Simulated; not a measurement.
# AgBr (Fm-3m): thermal expansion from first principles

Aim: the lattice, expansion, heat capacity and bulk modulus of AgBr as it warms.

What experiment has found for this phase:
- volume expansion coefficient 102.3 1e-6/K near room temperature (given in “Descriptors for thermal expansion in solids”, 2017, arXiv:1701.03966)

Calculated with an electronic-structure code; DFT LDA, scalar-relativistic, plane waves, PAW.

The database entry behind the starting cell differs from later determinations by our own check (about 0.6 % short of the room-temperature cell), so it need not match the best structure at ambient conditions.

## Step 1: The structure

Symmetry: Fm-3m, No. 225, cubic system. The conventional cell has a = 5.740 Å, b = 5.740 Å, c = 5.740 Å, α = 90.00°, β = 90.00°, γ = 90.00°. Ag has 6 Br at 2.87 Å nearest. Nearest to Br lie 6 Ag at 2.87 Å. Farther neighbours and most contacts between anions are not listed.

Structure file:

```cif
data_structure
_symmetry_space_group_name_H-M 'P 1'
_symmetry_Int_Tables_number 1
_cell_length_a 4.0590
_cell_length_b 4.0590
_cell_length_c 4.0590
_cell_angle_alpha 60.000
_cell_angle_beta 60.000
_cell_angle_gamma 60.000
_cell_volume 47.29
loop_
_atom_site_label
_atom_site_type_symbol
_atom_site_fract_x
_atom_site_fract_y
_atom_site_fract_z
_atom_site_occupancy
Ag1 Ag 0.00000 0.00000 0.00000 1
Br2 Br 0.50000 0.50000 0.50000 1
```

## Step 2: A first coarse run

Before spending time, one coarse run tells the gap and the pressure of the starting cell.

input.yaml

```yaml
crystal:
  lattice:
    - [0.0, 2.87015, 2.87015]
    - [2.87015, 0.0, 2.87015]
    - [2.87015, 2.87015, 0.0]
  atoms:
    - { symbol: Ag, position: [0.0, 0.0, 0.0] }
    - { symbol: Br, position: [0.5, 0.5, 0.5] }
kpoints:
  mp_grid: { grid: [6, 6, 6] }
hamiltonian:
  xc: lda
scf:
  occupations: { method: gaussian, width: 0.1 }
output:
  forces: true
  stress: true
  eigenvalues: true
```

On the command line:

```bash
dft run input.yaml --threads 8 --pin off --max-ram 16384MiB --backend cpu --events-out ev --progress --plain --runs-dir out
```

Numbers of over 12 decimals in the logs are rounded to 6 here.

The program printed:

```text
Engine: dft, x86_64-unknown-linux-gnu
Pseudopotentials: kind: paw
Pseudopotential: Ag, paw, valence charge 19, recommended cutoff 420 eV (normal), Ag.paw
Pseudopotential: Br, paw, valence charge 7, recommended cutoff 420 eV (normal), Br.paw
Functional definition: SPW92
  exchange = slater_x
  correlation = pw_c
Crystal: 2 atoms, lattice volume = 47.287 Å³
Basis set: ecut = 420 eV, 941 PW (Γ)
Bands: 17, of which v1, the nominal top of the filled ones, is band 13 counted from 1 (12 counted from 0)
Symmetry: 48 space group operations
Space group: Fm-3m (ITA 225), of the structure as read, at distance tolerance 3.6e-5 Å
k-points: 16 of 216
Non-local potential: Ag, projectors of the file, l = 0: 3, l = 1: 2, l = 2: 2, l = 3: 1
Non-local potential: Br, projectors of the file, l = 0: 2, l = 1: 2, l = 2: 2
PAW form: soft (Blöchl's): semilocal exchange-correlation on the pseudo side does not see the compensation charge
PAW frozen core: Ag, regenerated for the run's functional, and the local potential with it (the file was generated under x = pbe(κ = 0.804, μ = 0.219515), c = pbe(β = 0.066725))
PAW frozen core: Br, regenerated for the run's functional, and the local potential with it (the file was generated under x = pbe(κ = 0.804, μ = 0.219515), c = pbe(β = 0.066725))
PAW one-centre angular grid: Ag, 590 points (default); XC on 64 Gauss nodes
PAW one-centre angular grid: Br, 110 points (default); XC on 64 Gauss nodes
Initial density: superposition of atomic densities (neutral atoms: chi_scale 0, normalization atom), corrected by the library's trained network
Initial wavefunctions: pseudopotential atomic-orbital guess
Functional: x = slater, c = lda
SCF iter   1: F=—  HF=-10152.424441 eV  |F-HF|=—  |Δ(HF+E_count)|=         —  Δρ=9.30e-3  dr2=3.38e-2  ethr=1.77e-3  ⟨swp⟩=5.7  Hψ=1270  notcnv=0
preconditioner: auto → none  [insulator: Δε(μ)=0.277 eV  Ē_g=10.376 eV  σ=0.100 eV  W_gap=0.92  n_scr=14 (ndim 8)  ℏωp=22.9 eV  f_vac=0.022  D(μ)=0.04/eV (n_scr^D=0)  ε∞_Penn≈5.9]
SCF iter   2: F=—  HF=-10152.417899 eV  |F-HF|=—  |Δ(HF+E_count)|=   6.54e-3  Δρ=4.55e-3  dr2=6.64e-3  ethr=1.30e-4  ⟨swp⟩=2.8  Hψ=613  notcnv=0
SCF iter   3: F=—  HF=-10152.415971 eV  |F-HF|=—  |Δ(HF+E_count)|=   1.93e-3  Δρ=1.83e-3  dr2=7.05e-4  ethr=2.55e-5  ⟨swp⟩=2.5  Hψ=447  notcnv=0
SCF iter   4: F=—  HF=-10152.415813 eV  |F-HF|=—  |Δ(HF+E_count)|=   1.58e-4  Δρ=4.73e-4  dr2=6.26e-5  ethr=2.71e-6  ⟨swp⟩=2.1  Hψ=418  notcnv=0
SCF iter   5: F=—  HF=-10152.415773 eV  |F-HF|=—  |Δ(HF+E_count)|=   4.01e-5  Δρ=3.53e-5  dr2=2.78e-7  ethr=2.41e-7  ⟨swp⟩=1.3  Hψ=293  notcnv=0
SCF iter   6: F=-10152.415773 eV  HF=-10152.415773 eV  |F-HF|=2.22e-9  |Δ(HF+E_count)|=   1.59e-8  Δρ=5.13e-6  dr2=5.68e-9  ethr=3.85e-10  ⟨swp⟩=6.9  Hψ=1380  notcnv=0
SCF 1 converged in 6 iterations: F = -10152.415773 eV  dr2 = 5.68e-9
  greatest PAW one-centre occupation: 1.002 electrons in one spin orbital (limit 2), on the Ag atom at site 0 (counted from 0), in its partial waves of l = 0
SCF converged after 6 iterations
Free energy (F): -10152.415773 eV
Harris-Foulkes:  -10152.415773 eV  (|F-HF|=2.22e-9)
Internal energy: -10152.415731 eV  (E = F + TS)
E sigma→0 (E₀):  -10152.415752 eV
Entropy (-TS):   -0.000042 eV (-0.021 meV/atom)
Fermi energy:    8.093545 eV
--- Per-component energies (eV) ---
  E_band       = -370.455090
  E_kinetic    = 661.238079
  E_local      = -3329.593397  (includes V_loc(G=0)·N_el)
  E_nonlocal   = 161.741888
  E_hartree    = 1451.482081
  E_xc         = -442.545478
  E_vxc        = -336.474504  (∫ρ·V_xc dr)
  E_paw        = -5934.351972  (= ΣΔE_a)
  E_vpaw       = -430.336008  (= ΣTr[D̂ρ^β])
  E_aug_tail   = 0.000264  (compensation charges beyond the density's cutoff)
  E_ewald      = -2721.318514
  E_core_change = 0.931319  (= ΣΔE_core)
  E_smearing   = -0.000042  (= −TS)
  E_closure    = 0.000000  (closes the sum)
  Σ components = -10152.415773   (vs F -10152.415773, Δ=0.00e0)
--- Forces (eV/Å), atoms counted from 1 ---
  atom   1  Ag    -0.00000000     0.00000000    -0.00000000
  atom   2  Br     0.00000000    -0.00000000    -0.00000000
  max |Σ_I F_I| component: 1.05e-30 eV/Å
--- Stress (GPa, compression-positive) ---
       -4.191674      -0.000000      -0.000000
       -0.000000      -4.191674      -0.000000
       -0.000000      -0.000000      -4.191674
  P = ⅓ Tr σ = -4.1917 GPa (-41.917 kbar)
--- Band table (eV; the first three rows and the last of 16) ---
  k-point 0: bands = [... 9 lower, 5.0255, 5.9479, 5.9479, 5.9479, 8.2563, 17.7307, 17.7307, 17.7307]
  k-point 1: bands = [... 9 lower, 5.1012, 5.4945, 6.6403, 6.6403, 9.6261, 15.7601, 16.8759, 16.8759]
  k-point 2: bands = [... 9 lower, 5.2590, 5.5836, 7.5030, 7.5030, 11.1455, 14.3303, 15.1686, 15.1686]
  k-point 15: bands = [... 9 lower, 5.4491, 5.4624, 5.5326, 6.1851, 10.6864, 14.9986, 15.8650, 15.9595]
```

Elapsed: 0.23 s, on 8 threads of Intel Xeon 6975P-C (Granite Rapids), shared host; peak memory 0.36 GiB; 0.66 s of CPU time.

This step gave:

- pressure: -4.192 GPa
- volume per atom: 23.64 Å³/atom
- gap on the k-mesh: 0.3761 eV

The start is under -4.2 GPa at this level and looks like an insulator or semiconductor on this mesh.

## Step 3: Finding the static equilibrium

The vibrations must be taken about the equilibrium of this functional, not about the starting cell, so the structure is relaxed.

input.yaml, the sections that differ from step 2:

```yaml
kpoints:
  mp_grid: { grid: [10, 10, 10] }
scf:
  occupations: { method: gaussian, width: 0.02 }
output:
  forces: true
  stress: true
  eigenvalues: true
  write_density: true
  write_potential: true
  elf: true
  volumetric_format: npy
relax:
  adjacent_minimum: "off"
  f_tol: 0.005
  max_steps: 80
  cell: { stress_tol: 0.05 }
# crystal, hamiltonian: as in step 2
```

The program printed:

```text
[...]
Crystal: 2 atoms, lattice volume = 47.287 Å³
Basis set: ecut = 420 eV, 941 PW (Γ)
Bands: 17, of which v1, the nominal top of the filled ones, is band 13 counted from 1 (12 counted from 0)
Symmetry: 48 space group operations
[...]
k-points: 47 of 1000
[...]
SCF iter   1: F=—  HF=-10152.426349 eV  |F-HF|=—  |Δ(HF+E_count)|=         —  Δρ=9.33e-3  dr2=3.40e-2  ethr=1.77e-3  ⟨swp⟩=5.1  Hψ=3951  notcnv=0
[...]
SCF iter   6: F=-10152.417604 eV  HF=-10152.417604 eV  |F-HF|=2.75e-9  |Δ(HF+E_count)|=   2.91e-8  Δρ=5.38e-6  dr2=6.54e-9  ethr=3.85e-10  ⟨swp⟩=10.9  Hψ=6185  notcnv=0
SCF 1 converged in 6 iterations: F = -10152.417604 eV  dr2 = 6.54e-9
[...]
relax step   1: F+E_penalty+E_count = -10152.41760351 eV  Δ(F+E_penalty+E_count) = +0.000e0 eV  max|allowed force component| = 3.708e-29 eV/Å  Δτ_max = 0.0000 Å  P = -4.216 GPa  Ω = 47.287 Å³  (6 SCF iters, dr2 threshold 1.00e-7 eV, accepted)
Crystal: 2 atoms, lattice volume = 42.188 Å³
Basis set: ecut = 420 eV, 869 PW (Γ)
[...]
iter 1 solved again at ethr=4.37e-6 eV; its pass at ethr=3.10e-3 eV (dr2=1.14e-3 eV) is discarded
[...]
SCF iter   5: F=-10152.464044 eV  HF=-10152.464044 eV  |F-HF|=2.03e-8  |Δ(HF+E_count)|=   5.63e-7  Δρ=1.85e-5  dr2=5.82e-8  ethr=7.69e-10  ⟨swp⟩=8.5  Hψ=6023  notcnv=0
SCF 2 converged in 5 iterations: F = -10152.464044 eV  dr2 = 5.82e-8
relax step   2: F+E_penalty+E_count = -10152.46404363 eV  Δ(F+E_penalty+E_count) = -4.644e-2 eV  max|allowed force component| = 4.289e-30 eV/Å  Δτ_max = 0.0000 Å  P = +2.140 GPa  Ω = 42.188 Å³  energy of the carried Pulay correction = +9.561e-4 eV  (5 SCF iters, dr2 threshold 2.00e-7 eV, accepted)
Crystal: 2 atoms, lattice volume = 43.777 Å³
[...]
SCF iter   4: F=-10152.472056 eV  HF=-10152.472056 eV  |F-HF|=1.72e-8  |Δ(HF+E_count)|=   2.85e-6  Δρ=1.54e-5  dr2=3.89e-8  ethr=7.69e-10  ⟨swp⟩=8.9  Hψ=6550  notcnv=0
SCF 3 converged in 4 iterations: F = -10152.472056 eV  dr2 = 3.89e-8
relax step   3: F+E_penalty+E_count = -10152.47205602 eV  Δ(F+E_penalty+E_count) = -8.012e-3 eV  max|allowed force component| = 1.564e-30 eV/Å  Δτ_max = 0.0000 Å  P = -0.366 GPa  Ω = 43.777 Å³  energy of the carried Pulay correction = +6.466e-4 eV  (4 SCF iters, dr2 threshold 2.00e-7 eV, accepted)
[...]
relax step   4: F+E_penalty+E_count = -10152.47239494 eV  Δ(F+E_penalty+E_count) = -3.389e-4 eV  max|allowed force component| = 1.972e-30 eV/Å  Δτ_max = 0.0000 Å  P = -0.025 GPa  Ω = 43.538 Å³  energy of the carried Pulay correction = +6.926e-4 eV  (3 SCF iters, dr2 threshold 2.00e-7 eV, accepted)
[...]
SCF iter   6: F=-10152.471622 eV  HF=-10152.471622 eV  |F-HF|=0.00e0  |Δ(HF+E_count)|=  1.82e-11  Δρ=6.51e-8  dr2=5.69e-13  ethr=1.00e-12  ⟨swp⟩=6.0  Hψ=3641  notcnv=0
SCF 5 converged in 6 iterations: F = -10152.471622 eV  dr2 = 5.69e-13
relax step   5: F+E_penalty+E_count = -10152.47162163 eV  Δ(F+E_penalty+E_count) = +7.733e-4 eV  max|allowed force component| = 1.131e-29 eV/Å  Δτ_max = 0.0000 Å  P = -0.019 GPa  Ω = 43.538 Å³  stress off target by 1.92e-2 GPa  SCF on the basis re-selected at this cell (its energy is not comparable with the rows above)  (6 SCF iters)
basis re-selected at this cell: Δ(F+E_penalty+E_count) = +7.733e-4 eV, ΔP = +0.005 GPa vs the last step (what re-selecting the basis moved, of the pressure what is left beyond the Pulay correction that the steps carried, after the strain that the cell walked since its last selection, with what the two solves' SCF thresholds leave and, on support functions, any second-order correction that the steps lacked; it is no measure of the basis error at this ecutwfc). The dense FFT grid was sized anew with the basis: this SCF ran on 27×27×27 points, the steps before it on 30×30×30, so part of this shift can come from that change (see relax.cell in the input reference). [rest of the remark cut]
SCF converged after 6 iterations
Free energy (F): -10152.471622 eV
[...]
Internal energy: -10152.471622 eV  (E = F + TS)
E sigma→0 (E₀):  -10152.471622 eV
Fermi energy:    9.531379 eV
[...]
--- Stress (GPa, compression-positive) ---
       -0.019201      -0.000000       0.000000
       -0.000000      -0.019201      -0.000000
        0.000000      -0.000000      -0.019201
  P = ⅓ Tr σ = -0.0192 GPa (-0.192 kbar)
--- Band table (eV; the first three rows and the last of 47) ---
  k-point 0: bands = [... 9 lower, 6.0941, 7.0974, 7.0974, 7.0974, 9.7215, 19.1786, 19.1786, 19.1786]
  k-point 1: bands = [... 9 lower, 6.1270, 6.7655, 7.4745, 7.4745, 10.3870, 18.0438, 18.9735, 18.9735]
  k-point 2: bands = [... 9 lower, 6.2203, 6.6346, 8.1142, 8.1142, 11.5668, 16.7723, 17.9724, 17.9724]
  k-point 46: bands = [... 9 lower, 6.6456, 6.6474, 6.7071, 7.4434, 12.6594, 16.5401, 16.7968, 17.2711]
--- Relaxed structure (4 steps of the walk, 4 accepted, 1 SCFs on fresh bases) ---
  F+E_penalty+E_count = -10152.47162163 eV   max|allowed force component| = 1.131e-29 eV/Å   (the final SCF, on the basis selected at the relaxed cell)
  cell:  # Å, volume = 43.5375 Å³
    - [0, 2.792187, 2.792187]
    - [2.792187, 0, 2.792187]
    - [2.792187, 2.792187, 0]
  atoms:
    - { symbol: Ag, position: [0, 0, 0] }
    - { symbol: Br, position: [0.500000, 0.5, 0.5] }
```

It took 1.1 s on 8 threads; peak memory 0.43 GiB.

Step by step:

```csv
step,energy less that of the first step (eV),largest force component (eV/Å),pressure (GPa),volume (Å³)
1,0.0000,0.0000,-4.22,47.29
2,-0.0464,0.0000,2.14,42.19
3,-0.0545,0.0000,-0.37,43.78
4,-0.0548,0.0000,-0.02,43.54
5*,-0.0540,0.0000,-0.02,43.54
```

Relaxation steps marked * repeat the geometry before them on a plane-wave basis chosen anew for their cell, so energy and pressure can jump there.

Forces are held to the 48 operations that the run works with; a distortion that breaks them can't arise in this run.

```csv
"conventional cell, symmetrised",before,after,change
a (Å),5.740,5.584,-2.7 %
b (Å),5.740,5.584,-2.7 %
c (Å),5.740,5.584,-2.7 %
volume (Å³/atom),23.64,21.77,-7.9 %
```

The relaxed structure:

```xyz
2
Lattice="0.0000 2.7922 2.7922 2.7922 0.0000 2.7922 2.7922 2.7922 0.0000" Properties=species:S:1:pos:R:3 pbc="T T T"
Ag    0.0000    0.0000    0.0000
Br    2.7922    2.7922    2.7922
```

This step gave:

```
pressure          : -0.01920 GPa
gap on the k-mesh : 0.3823 eV
volume per atom   : 21.77 Å³/atom
```

ELF in the ac plane of the conventional cell at fractional y = 0.000, with atoms of Ag and Br within 0.2 Å of it. It is the smooth field of the valence electrons, not physical close to the nuclei.

Ten even steps from '0' (0.04) to '9' (0.83), each cell a mean:
```
863159613982257
542149989961135
210015787630012
432001122100123
996201233201589
589413576412897
059514798522881
169513687522882
898412455312799
874101121100367
211002343210012
321027999841013
752159857972146
974169401882258
```
Columns run along a (5.6 Å), rows up along c (5.6 Å), edges of the conventional cell, whose origin can differ from the input's. Atoms in or near the plane, at fractional coordinates: Ag at (0.00, 0.00), Ag at (0.50, 0.50), Br at (0.50, 0.00), Br at (0.00, 0.50).

Valence density in the ac plane of the conventional cell at fractional y = 0.000, with atoms of Ag and Br within 0.2 Å of it. It is the smooth field of the valence electrons, not physical close to the nuclei.

Ten steps, logarithmic in the rise over the least value, from '0' (0 e/Å³) to '9' (18 e/Å³), each cell a mean:
```
974123423421369
652012343310146
210001222100012
110000111000011
321001343200123
443113687521234
133225899631242
343114898621243
432112566410134
221000222100012
110000111100001
431001233210023
863113434321257
985123313421379
```
Columns run along a (5.6 Å), rows up along c (5.6 Å), edges of the conventional cell, whose origin can differ from the input's. Atoms in or near the plane, at fractional coordinates: Ag at (0.00, 0.00), Ag at (0.50, 0.50), Br at (0.50, 0.00), Br at (0.00, 0.50).

Electrostatic potential energy in the ac plane of the conventional cell at fractional y = 0.000, with atoms of Ag and Br within 0.2 Å of it. With pseudopotentials it is smooth inside the atoms' cores, unlike the true potential.

Ten even steps from '_' (-67 eV) to '@' (13 eV), each cell a mean:
```
==++##@@@@##..____==%%@@%%**==
**##%%@@@@%%**==++%%@@@@@@##**
%%@@@@@@@@@@@@%%@@@@@@@@@@@@%%
@@@@@@@@@@@@@@@@@@@@@@@@@@@@@@
##%%@@@@@@@@%%##%%@@@@@@@@@@%%
..==%%@@@@%%**++++##@@@@@@**::
__..**@@@@##++====**%%@@%%--__
__::##@@@@##++====**%%@@%%==__
==**@@@@@@%%##****%%@@@@@@##==
@@@@@@@@@@@@@@%%@@@@@@@@@@@@@@
@@@@@@@@@@@@@@@@@@@@@@@@@@@@@@
##%%@@@@@@@@%%##%%@@@@@@@@@@%%
++**%%@@@@%%==..::**@@@@@@##++
==++##@@@@**..____--%%@@%%**==
```
Columns run along a (5.6 Å; values clipped at the 3rd and 97th percentile), rows up along c (5.6 Å), edges of the conventional cell, whose origin can differ from the input's. Atoms in or near the plane, at fractional coordinates: Ag at (0.00, 0.00), Ag at (0.50, 0.50), Br at (0.50, 0.00), Br at (0.00, 0.50).

The relaxation ends with a pressure of -0.02 GPa.

## Step 4: Tight relaxation

The thresholds are tightened for a last relaxation ahead of the phonons, and where mesh or smearing change with them the cell follows.

input.yaml

```yaml
crystal:
  lattice:
    - [0.0, 2.7921871972, 2.7921871972]
    - [2.7921871972, 0.0, 2.7921871972]
    - [2.7921871972, 2.7921871972, 0.0]
  atoms:
    - { symbol: Ag, position: [0.0, 0.0, 0.0] }
    - { symbol: Br, position: [0.5, 0.5, 0.5] }
kpoints:
  mp_grid: { grid: [12, 12, 12] }
hamiltonian:
  xc: lda
scf:
  occupations: { method: fixed }
output:
  forces: true
  stress: true
  eigenvalues: true
relax:
  adjacent_minimum: "off"
  f_tol: 0.001
  max_steps: 60
  cell: { stress_tol: 0.01 }
```

The program printed:

```text
[...]
Crystal: 2 atoms, lattice volume = 43.538 Å³
Basis set: ecut = 420 eV, 869 PW (Γ)
Bands: 17, of which v1, the nominal top of the filled ones, is band 13 counted from 1 (12 counted from 0)
Symmetry: 48 space group operations
[...]
k-points: 72 of 1728
[...]
k-point 71: bands = [... 9 lower, 6.6525, 6.7053, 6.7053, 7.4822, 13.0767, 16.2903, 16.8691, 16.8691]
--- Relaxed structure (3 steps of the walk, 3 accepted, 1 SCFs on fresh bases) ---
[...]
cell:  # Å, volume = 43.5238 Å³
    - [0, 2.791893, 2.791893]
    - [2.791893, 0, 2.791893]
    - [2.791893, 2.791893, 0]
  atoms:
    - { symbol: Ag, position: [0, 0, 0] }
    - { symbol: Br, position: [0.5, 0.5, 0.5] }
[key lines of the parts left out:]
SCF converged after 5 iterations
Free energy (F): -10152.471649 eV
Fermi energy:    9.344935 eV
P = ⅓ Tr σ = 0.0002 GPa (0.002 kbar)
```

The job ended after 1 s (8 threads; peak memory 0.44 GiB; 5.6 s of CPU time).

Little changed from the start: no atom moved by 0.005 Å and no cell edge by 0.1 %.

This step gave:

- pressure: 1.72e-4 GPa
- gap on the k-mesh: 0.3824 eV
- volume per atom: 21.76 Å³/atom

The residual pressure is 1.7e-4 GPa, small enough for phonons.

[end of part 1 of 3]

[Logs are printed without paths, hosts, clocks, repeated set-up lines and the standing remarks that a program may print on its own settings, such as how far it seeks lower states.]

[Hosts, paths, dates, database ids (printed as entryN), source tags and the programs' standing remarks are cut or masked in the printed files.]

[A step with changed settings may run another functional than the one named; its input shows which.]
